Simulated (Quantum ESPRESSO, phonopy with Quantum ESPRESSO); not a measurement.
# AlN (Fm-3m): linear response and finite displacements, part 3 of 4

Do displaced supercells give the phonons of AlN (Fm-3m) that linear response gives?

Quantum ESPRESSO 7.5; DFT LDA, scalar-relativistic, plane waves, GBRV ultrasoft pseudopotentials.

So far, highest frequency (cm⁻¹): step 7 (dispersion) 891. The relaxed cell has a = 4.018 Å (conventional setting).

### 8. Sums over the zone

Sums over the zone need many more wavevectors than were solved, so the interpolation is sampled on a dense mesh.

matdyn.in

```
&INPUT
  asr    = 'crystal'
  flfrc  = 'x.fc'
  dos    = .true.
  fldos  = 'x.dos'
  nk1    = 19
  nk2    = 19
  nk3    = 19
  deltaE = 1.0
/
```

Run with:

```sh
$ matdyn.x -in matdyn.in > matdyn.out
```

Numbers of over 12 decimals in the logs are rounded to 6 here.

The log of the run:

```text
[banner, memory and clock lines left out]
Program MATDYN v.7.5

 mass for atomic type   1 not given; uses mass from file x.fc
 mass for atomic type   2 not given; uses mass from file x.fc
 Norm of the difference between old and new effective charges:    2.3898e-16

 Norm of the difference between old and new force-constants:   3.91156e-05
```

Elapsed: 13 s, on 1 thread of Arm Neoverse V2, shared host.

Read from the output:

| Property | Result |
| --- | --- |
| share of modes beyond 3i cm⁻¹ on the dense interpolated mesh | 0 |

The phonon density of states has structure finer than the step of the table below, so its rows give means over 25 cm⁻¹, whole bins alone (the curve runs from 0 to 890 cm⁻¹). Peaks (cm⁻¹: height): total 305.0: 0.0275, 485.0: 0.0256, 550.0: 0.0275, 725.0: 0.00898; Al 305.0: 0.0258, 485.0: 0.0118, 550.0: 0.0108; N 490.0: 0.0139, 550.0: 0.0167, 725.0: 0.00852.

Tetrahedra. Phonon density of states against wavenumber; means over each step; values in 1/cm⁻¹/cell:

| wavenumber (cm⁻¹) | total | Al | N |
| --- | --- | --- | --- |
| 25 | 1.0e-5 | 6.0e-6 | 2.0e-6 |
| 50 | 4.9e-5 | 3.3e-5 | 1.7e-5 |
| 75 | 1.5e-4 | 1.0e-4 | 5.1e-5 |
| 100 | 3.1e-4 | 2.1e-4 | 1.0e-4 |
| 125 | 5.2e-4 | 3.5e-4 | 1.7e-4 |
| 150 | 8.1e-4 | 5.6e-4 | 2.5e-4 |
| 175 | 0.00120 | 8.5e-4 | 3.5e-4 |
| 200 | 0.00177 | 0.00129 | 4.7e-4 |
| 225 | 0.00260 | 0.00199 | 6.1e-4 |
| 250 | 0.00408 | 0.00330 | 7.7e-4 |
| 275 | 0.00782 | 0.00688 | 9.4e-4 |
| 300 | 0.0186 | 0.0172 | 0.00140 |
| 325 | 0.0158 | 0.0145 | 0.00137 |
| 350 | 0.0104 | 0.00944 | 9.3e-4 |
| 375 | 0.00806 | 0.00731 | 7.5e-4 |
| 400 | 0.00681 | 0.00614 | 6.7e-4 |
| 425 | 0.00549 | 0.00474 | 7.5e-4 |
| 450 | 0.00745 | 0.00243 | 0.00502 |
| 475 | 0.0210 | 0.00827 | 0.0127 |
| 500 | 0.0209 | 0.00739 | 0.0135 |
| 525 | 0.0143 | 0.00433 | 0.00993 |
| 550 | 0.0212 | 0.00745 | 0.0138 |
| 575 | 0.0128 | 0.00356 | 0.00925 |
| 600 | 0.0104 | 0.00334 | 0.00709 |
| 625 | 0.00585 | 0.00176 | 0.00409 |
| 650 | 0.00189 | 9.9e-4 | 9.0e-4 |
| 675 | 0.00477 | 3.5e-4 | 0.00442 |
| 700 | 0.00706 | 1.7e-4 | 0.00689 |
| 725 | 0.00782 | 4.5e-4 | 0.00737 |
| 750 | 0.00578 | 7.5e-4 | 0.00503 |
| 775 | 0.00447 | 9.1e-4 | 0.00356 |
| 800 | 0.00347 | 9.2e-4 | 0.00255 |
| 825 | 0.00281 | 8.4e-4 | 0.00197 |
| 850 | 0.00217 | 7.0e-4 | 0.00147 |
| 875 | 0.00125 | 4.2e-4 | 8.3e-4 |

### 9. Modes with the sum rule

A rigid shift of the crystal must cost nothing, but grids and finite bases break this; the acoustic sum rule is imposed before the matrix is diagonalised again. With Born charges the intensities follow, and the static dielectric tensor.

dynmat.in

```
&INPUT
  fildyn = 'x.dyn1'
  asr    = 'simple'
  lperm  = .true.
/
```

Run with:

```sh
$ dynmat.x -in dynmat.in > dynmat.out
```

The log of the run:

```text
[banner, memory and clock lines left out]
Program DYNMAT v.7.5

     Reading Dynamical Matrix from file x.dyn1
     ...Force constants read
     ...epsilon and Z* read
     A direction for q was not specified:TO-LO splitting will be absent

     Polarizability (A^3 units)
     multiply by 0.422010 for Clausius-Mossotti correction
         5.300738   -0.000000   -0.000000
        -0.000000    5.300738    0.000000
        -0.000000    0.000000    5.300738

     IR activities are in (D/A)^2/amu units

# mode   [cm-1]    [THz]      IR
    1      0.00    0.0000    0.0000
    2      0.00    0.0000    0.0000
    3      0.00    0.0000    0.0000
    4    476.51   14.2856   22.0192
    5    476.51   14.2856   22.0192
    6    476.51   14.2856   22.0192

Electronic dielectric permittivity tensor (relative, adimensional)
         5.108839   -0.000000   -0.000000
        -0.000000    5.108839    0.000000
        -0.000000    0.000000    5.108839

 ... with zone-center polar mode contributions
        17.866641    0.000000    0.000000
         0.000000   17.866641    0.000000
         0.000000    0.000000   17.866641
```

Run time: 0.48 s. Hardware: 1 thread.

Read from the output:

```yaml
mean_static_dielectric_constant: 17.87
```

Zone-centre frequencies as printed; negative means imaginary. Modes:

| mode | frequency (cm⁻¹) |
| --- | --- |
| 1 | 0 |
| 2 | 0 |
| 3 | 0 |
| 4 | 476.5 |
| 5 | 476.5 |
| 6 | 476.5 |

Degenerate modes summed, no LO-TO term. Lines of the infrared spectrum (strongest = 100):

| position (cm⁻¹) | lines merged | label | IR intensity, relative |
| --- | --- | --- | --- |
| 477 | 3 | T1u | 100 |

Static dielectric tensor (ions relaxed, fixed cell):

```
17.87  0.00  0.00
 0.00 17.87  0.00
 0.00  0.00 17.87
```

The rule moves no optical mode by more than 0.1 cm⁻¹.

### 10. Sum rules set otherwise (asr no)

Without the rule the raw error of the acoustic modes shows.

dynmat.in

```
&INPUT
  fildyn = 'x.dyn1'
  asr    = 'no'
  lperm  = .true.
/
```

Run with:

```sh
$ dynmat.x -in dynmat.in > dynmat.out
```

The log of the run:

```text
[banner, memory and clock lines left out]
Program DYNMAT v.7.5

     Reading Dynamical Matrix from file x.dyn1
     ...Force constants read
     ...epsilon and Z* read
     A direction for q was not specified:TO-LO splitting will be absent

     Polarizability (A^3 units)
     multiply by 0.422010 for Clausius-Mossotti correction
         5.300738   -0.000000   -0.000000
        -0.000000    5.300738    0.000000
        -0.000000    0.000000    5.300738

     IR activities are in (D/A)^2/amu units

# mode   [cm-1]    [THz]      IR
    1     -6.42   -0.1924    0.0001
    2     -6.42   -0.1924    0.0001
    3     -6.42   -0.1924    0.0001
    4    476.46   14.2840   22.0495
    5    476.46   14.2840   22.0495
    6    476.46   14.2840   22.0495

Electronic dielectric permittivity tensor (relative, adimensional)
         5.108839   -0.000000   -0.000000
        -0.000000    5.108839    0.000000
        -0.000000    0.000000    5.108839

 ... with zone-center polar mode contributions
        17.886981    0.000000    0.000000
         0.000000   17.886981   -0.000000
         0.000000   -0.000000   17.886981
```

Wall time 0.48 s (1 thread).

This step gave:

* mean static dielectric constant: 17.89

Zone-centre frequencies as printed; negative means imaginary. Modes:

| mode | frequency (cm⁻¹) |
| --- | --- |
| 1 | -6.42 |
| 2 | -6.42 |
| 3 | -6.42 |
| 4 | 476.5 |
| 5 | 476.5 |
| 6 | 476.5 |

Against the first rule no mode moves by more than 6.5 cm⁻¹.

### 11. Sum rules set otherwise: a sum rule for molecules or wires on a crystal

This rule also removes rotations, which suits wires and not a crystal; it is tried to see the harm.

dynmat.in

```
&INPUT
  fildyn = 'x.dyn1'
  asr    = 'one-dim'
  lperm  = .true.
/
```

Run with:

```sh
$ dynmat.x -in dynmat.in > dynmat.out
```

The log of the run:

```text
[banners, grids, parts of the stress and lines that vanish by symmetry left out]
[banner, memory and clock lines left out]
Program DYNMAT v.7.5

     Reading Dynamical Matrix from file x.dyn1
     ...Force constants read
     ...epsilon and Z* read
asr rotation axis in 1D system=    3
     Acoustic Sum Rule: || Z*(ASR) - Z*(orig)|| =    4.195267E+00
     Acoustic Sum Rule: ||dyn(ASR) - dyn(orig)||=    3.168588E-01
     A direction for q was not specified:TO-LO splitting will be absent

     Polarizability (A^3 units)
     multiply by 0.422010 for Clausius-Mossotti correction
         5.300738   -0.000000   -0.000000
        -0.000000    5.300738    0.000000
[...]
IR activities are in (D/A)^2/amu units

# mode   [cm-1]    [THz]      IR
    1     -0.00   -0.0000    0.0000
    2     -0.00   -0.0000    0.0000
    3      0.00    0.0000    0.0000
    4      0.00    0.0000    0.0000
    5    476.47   14.2841   22.0192
    6    476.47   14.2841   22.0192

Electronic dielectric permittivity tensor (relative, adimensional)
[...]
... with zone-center polar mode contributions
[...]
-6.380187   11.489025    0.000000
         0.000000    0.000000   17.869212
```

Run time: 0.49 s. Hardware: 1 thread.

The program raised no error, yet the settings are not those of a careful run.

The fault: a sum rule for molecules or wires on a crystal; 1 optical mode is projected out to zero frequency, as if it were a rotation, and the static dielectric tensor is spoilt.

For a crystal the rule has to be 'simple' or 'crystal'.

Zone-centre frequencies as printed; negative means imaginary. Modes:

| mode | frequency (cm⁻¹) |
| --- | --- |
| 1 | 0 |
| 2 | 0 |
| 3 | 0 |
| 4 | 0 |
| 5 | 476.5 |
| 6 | 476.5 |

### 12. Modes along a direction of q (1 0 0)

A longitudinal polar mode sets up a macroscopic field that stiffens it; the term hangs on the direction from which q goes to zero.

dynmat.in

```
&INPUT
  fildyn = 'x.dyn1'
  asr    = 'simple'
  q(1)   = 1.0
  q(2)   = 0.0
  q(3)   = 0.0
/
```

Run with:

```sh
$ dynmat.x -in dynmat.in > dynmat.out
```

The log of the run:

```text
[banner, memory and clock lines left out]
Program DYNMAT v.7.5

     Reading Dynamical Matrix from file x.dyn1
     ...Force constants read
     ...epsilon and Z* read

     Polarizability (A^3 units)
     multiply by 0.422010 for Clausius-Mossotti correction
         5.300738   -0.000000   -0.000000
        -0.000000    5.300738    0.000000
        -0.000000    0.000000    5.300738

     IR activities are in (D/A)^2/amu units

# mode   [cm-1]    [THz]      IR
    1      0.00    0.0000    0.0000
    2      0.00    0.0000    0.0000
    3      0.00    0.0000    0.0000
    4    476.51   14.2856   22.0192
    5    476.51   14.2856   22.0192
    6    891.12   26.7151   22.0192
```

Wall time 0.5 s (1 thread).

Read from the output:

```
highest mode moved by the LO-TO term : 891.1 cm⁻¹
```

Zone-centre frequencies as printed; negative means imaginary. Modes:

| mode | frequency (cm⁻¹) |
| --- | --- |
| 1 | 0 |
| 2 | 0 |
| 3 | 0 |
| 4 | 476.5 |
| 5 | 476.5 |
| 6 | 891.1 |

The field moves one mode, from 476 to 891 cm⁻¹; the others stay.

### 13. The dispersion under another sum rule (asr no)

The sum rule corrects the force constants themselves, so it can shift branches at any wavevector, low ones most.

matdyn.in

```
&INPUT
  asr              = 'no'
  flfrc            = 'x.fc'
  flfrq            = 'x.freq'
  flvec            = 'x.modes'
  q_in_band_form   = .true.
  q_in_cryst_coord = .true.
/
8
  0.0000000   0.0000000   0.0000000   8  ! GAMMA
  0.0000000   0.5000000   0.5000000   8  ! X
  0.0000000   0.6250000   0.3750000   1  ! U
 -0.3750000   0.3750000   0.0000000   8  ! K
  0.0000000   0.0000000   0.0000000   8  ! GAMMA
  0.0000000   0.5000000   0.0000000   8  ! L
 -0.2500000   0.5000000   0.2500000   8  ! W
  0.0000000   0.5000000   0.5000000   1  ! X
```

Run with:

```sh
$ matdyn.x -in matdyn.in > matdyn.out
```

The log of the run:

```text
[banner, memory and clock lines left out]
Program MATDYN v.7.5

 mass for atomic type   1 not given; uses mass from file x.fc
 mass for atomic type   2 not given; uses mass from file x.fc
```

Elapsed: 0.49 s, on 1 thread.

Numbers from this step:

- lowest frequency on the path: -6.416 cm⁻¹

Matdyn.x, sum rule no. The phonon branches at the labelled points (cm⁻¹):

| point | branch 1 | branch 2 | branch 3 | branch 4 | branch 5 | branch 6 |
| --- | --- | --- | --- | --- | --- | --- |
| Γ | -6 | -6 | -6 | 476 | 476 | 891 |
| halfway | 274 | 274 | 418 | 522 | 522 | 785 |
| X | 332 | 332 | 476 | 579 | 579 | 729 |
| halfway | 325 | 377 | 473 | 571 | 594 | 714 |
| U | 308 | 461 | 470 | 546 | 630 | 676 |
| jump to K | 308 | 461 | 470 | 546 | 630 | 676 |
| halfway | 245 | 315 | 446 | 465 | 535 | 814 |
| Γ | -6 | -6 | -6 | 476 | 476 | 891 |
| halfway | 226 | 226 | 430 | 465 | 465 | 858 |
| L | 310 | 310 | 458 | 458 | 686 | 762 |
| halfway | 311 | 372 | 510 | 561 | 598 | 712 |
| W | 400 | 432 | 432 | 571 | 644 | 644 |
| halfway | 366 | 369 | 468 | 576 | 597 | 701 |
| X | 332 | 332 | 476 | 579 | 579 | 729 |

The phonon branches as a text plot (rows in cm⁻¹):

```
    872 |****                      **********
    835 |    *                   **          **
    798 |     **                *              **
    760 |       **            **                 ****
    723 |         *******   **                       **       ***
    685 |                **                      ***   **   **
    648 |                 **                    *   **   ***
    611 |              ***  **                 *      ***   **
    573 |         *******     **                      *  ********
    536 |     ****       ********            **      * **
    498 | ****    ***       **   *****              *** *
    461 |*      **   *******  ***********************    * ******
    424 |     **            **              *           ****
    386 |              **     ** **                   ** *****
    349 |    *     ****                    *         *  *    ****
    311 |       ***    *****    *               ********
    274 |     **            ****   **        ***
    237 |  ***                  ***      ** *
    199 |                        **
    162 |  **                      **      *
    124 | *                        ***  ***
     87 | *                          *
     50 |                               *
     12 |*                            **
         Γ           X  U|K            Γ         L        W     X
```

At the labelled points the branches move by no more than 6.5 cm⁻¹.

### 14. Displaced cells

Forces on all atoms of a supercell with one atom moved give a row of the force constants; symmetry keeps the number of cells small.

phonopy's generate_displacements, with the cell and distance of the script printed below, gave the displaced supercells; each was written as a pw.x input.

disp-001.in

```
&CONTROL
  calculation = 'scf'
  prefix      = 'x'
  outdir      = './tmp'
  pseudo_dir  = './pseudo'
  tprnfor     = .true.
/
&SYSTEM
  ibrav       = 0
  nat         = 16
  ntyp        = 2
  ecutwfc     = 45.0
  ecutrho     = 270.0
  occupations = 'fixed'
  nbnd        = 34
/
&ELECTRONS
  conv_thr         = 1.0d-10
  mixing_beta      = 0.7
  electron_maxstep = 100
/
ATOMIC_SPECIES
 Al     26.9815  Al.upf
 N      14.0070  N.upf
CELL_PARAMETERS angstrom
    -4.017559870    0.000000000    4.017559870
     0.000000000    4.017559870    4.017559870
    -4.017559870    4.017559870    0.000000000
ATOMIC_POSITIONS crystal
 Al     0.253520081   0.250000000   0.250000000
 Al     0.750000000   0.250000000   0.250000000
 Al     0.250000000   0.750000000   0.250000000
 Al     0.750000000   0.750000000   0.250000000
 Al     0.250000000   0.250000000   0.750000000
 Al     0.750000000   0.250000000   0.750000000
 Al     0.250000000   0.750000000   0.750000000
 Al     0.750000000   0.750000000   0.750000000
 N      0.000000000   0.000000000   0.000000000
 N      0.500000000   0.000000000   0.000000000
 N      0.000000000   0.500000000   0.000000000
 N      0.500000000   0.500000000   0.000000000
 N      0.000000000   0.000000000   0.500000000
 N      0.500000000   0.000000000   0.500000000
 N      0.000000000   0.500000000   0.500000000
 N      0.500000000   0.500000000   0.500000000
K_POINTS automatic
 4 4 4 0 0 0
```

Run with:

```sh
$ OMP_NUM_THREADS=1 pw.x -in disp-001.in > disp-001.out
```

The log of the run:

```text
[banners, grids, parts of the stress and lines that vanish by symmetry left out]
[banner, memory and clock lines left out]
Program PWSCF v.7.5

[...]
kinetic-energy cutoff     =      45.0000  Ry
     charge density cutoff     =     270.0000  Ry
     scf convergence threshold =      1.0E-10
[...]
Exchange-correlation= SLA  PZ   NOGX NOGC
                           (   1   1   0   0   0   0   0)
[...]
4 Sym. Ops. (no inversion) found ( 2 have fractional translation)
[...]
number of k points=    18
[...]
c_bands:  1 eigenvalues not converged
[...]
c_bands:  2 eigenvalues not converged
     c_bands:  2 eigenvalues not converged
     c_bands:  1 eigenvalues not converged
[...]
End of self-consistent calculation
[...]
highest occupied, lowest unoccupied level (ev):    11.1633   15.7308
!    total energy              =    -216.06305349 Ry
[...]
convergence has been achieved in  13 iterations
[...]
atom    1 type  1   force =     0.00987062   -0.00000000   -0.00987062
     atom    2 type  1   force =    -0.00442126   -0.00000000    0.00442126
     atom    3 type  1   force =     0.00031099    0.00340402    0.00101579
     atom    4 type  1   force =    -0.00101579   -0.00340402   -0.00031099
     atom    5 type  1   force =    -0.00101579    0.00340402   -0.00031099
     atom    6 type  1   force =     0.00031099   -0.00340402    0.00101579
     atom    7 type  1   force =     0.00238813   -0.00000000   -0.00238813
     atom    8 type  1   force =    -0.00218965   -0.00000000    0.00218965
     atom    9 type  2   force =     0.00004112   -0.00000105   -0.00004112
     atom   10 type  2   force =    -0.00048938    0.00001709    0.00048938
     atom   11 type  2   force =    -0.00105791    0.00000000    0.00048421
     atom   12 type  2   force =    -0.00049310   -0.00000000    0.00130649
     atom   13 type  2   force =    -0.00048421    0.00000000    0.00105791
     atom   14 type  2   force =    -0.00130649   -0.00000000    0.00049310
     atom   15 type  2   force =    -0.00048938   -0.00001709    0.00048938
     atom   16 type  2   force =     0.00004112    0.00000105   -0.00004112
     Total force =     0.017703     Total SCF correction =     0.000001

     XML data file, charge density, pseudopotentials, collected wavefunctions
```

It took 1.8 min on 1 thread.

Numbers from this step:

* gap on the k-mesh: 4.568 eV

### 15. Displaced cells

disp-002.in, as its differences from disp-001.in of step 14:

```diff
@@ -29,3 +29,3 @@
 ATOMIC_POSITIONS crystal
- Al     0.253520081   0.250000000   0.250000000
+ Al     0.250000000   0.250000000   0.250000000
  Al     0.750000000   0.250000000   0.250000000
@@ -37,3 +37,3 @@
  Al     0.750000000   0.750000000   0.750000000
- N      0.000000000   0.000000000   0.000000000
+ N      0.003520081   0.000000000   0.000000000
  N      0.500000000   0.000000000   0.000000000
```

Run with:

```sh
$ OMP_NUM_THREADS=1 pw.x -in disp-002.in > disp-002.out
```

The log of the run:

```text
[banners, grids, parts of the stress and lines that vanish by symmetry left out]
[banner, memory and clock lines left out]
Program PWSCF v.7.5

[...]
kinetic-energy cutoff     =      45.0000  Ry
     charge density cutoff     =     270.0000  Ry
     scf convergence threshold =      1.0E-10
[...]
Exchange-correlation= SLA  PZ   NOGX NOGC
                           (   1   1   0   0   0   0   0)
[...]
4 Sym. Ops. (no inversion) found
[...]
number of k points=    18
[...]
End of self-consistent calculation
[...]
highest occupied, lowest unoccupied level (ev):    11.1617   15.7311
!    total energy              =    -216.06306522 Ry
[...]
convergence has been achieved in  19 iterations
[...]
atom    1 type  1   force =     0.00004116   -0.00001407   -0.00004116
     atom    2 type  1   force =    -0.00048942   -0.00000683    0.00048942
     atom    3 type  1   force =    -0.00131685    0.00000000    0.00049588
     atom    4 type  1   force =    -0.00048074   -0.00000000    0.00104825
     atom    5 type  1   force =    -0.00049588   -0.00000000    0.00131685
     atom    6 type  1   force =    -0.00104825   -0.00000000    0.00048074
     atom    7 type  1   force =    -0.00048942    0.00000683    0.00048942
     atom    8 type  1   force =     0.00004116    0.00001407   -0.00004116
     atom    9 type  2   force =     0.00938308    0.00000000   -0.00938308
     atom   10 type  2   force =    -0.00309830   -0.00000000    0.00309830
     atom   11 type  2   force =     0.00016405    0.00174679    0.00135061
     atom   12 type  2   force =    -0.00135061   -0.00174679   -0.00016405
     atom   13 type  2   force =    -0.00135061    0.00174679   -0.00016405
     atom   14 type  2   force =     0.00016405   -0.00174679    0.00135061
     atom   15 type  2   force =     0.00039606    0.00000000   -0.00039606
     atom   16 type  2   force =    -0.00006951   -0.00000000    0.00006951
     Total force =     0.014927     Total SCF correction =     0.000000

     XML data file, charge density, pseudopotentials, collected wavefunctions
```

Wall time 2.5 min (1 thread).

This step gave:

| Quantity | Value |
| --- | --- |
| gap on the k-mesh | 4.569 eV |

[end of part 3 of 4]

[Host names and launcher messages were left out of these logs when they were recorded.]

[Logs are printed without paths, hosts, clocks, repeated set-up lines and the standing remarks that a program may print on its own settings, such as how far it seeks lower states.]

[Hosts, paths, dates, database ids (printed as entryN), source tags and the programs' standing remarks are cut or masked in the printed files.]
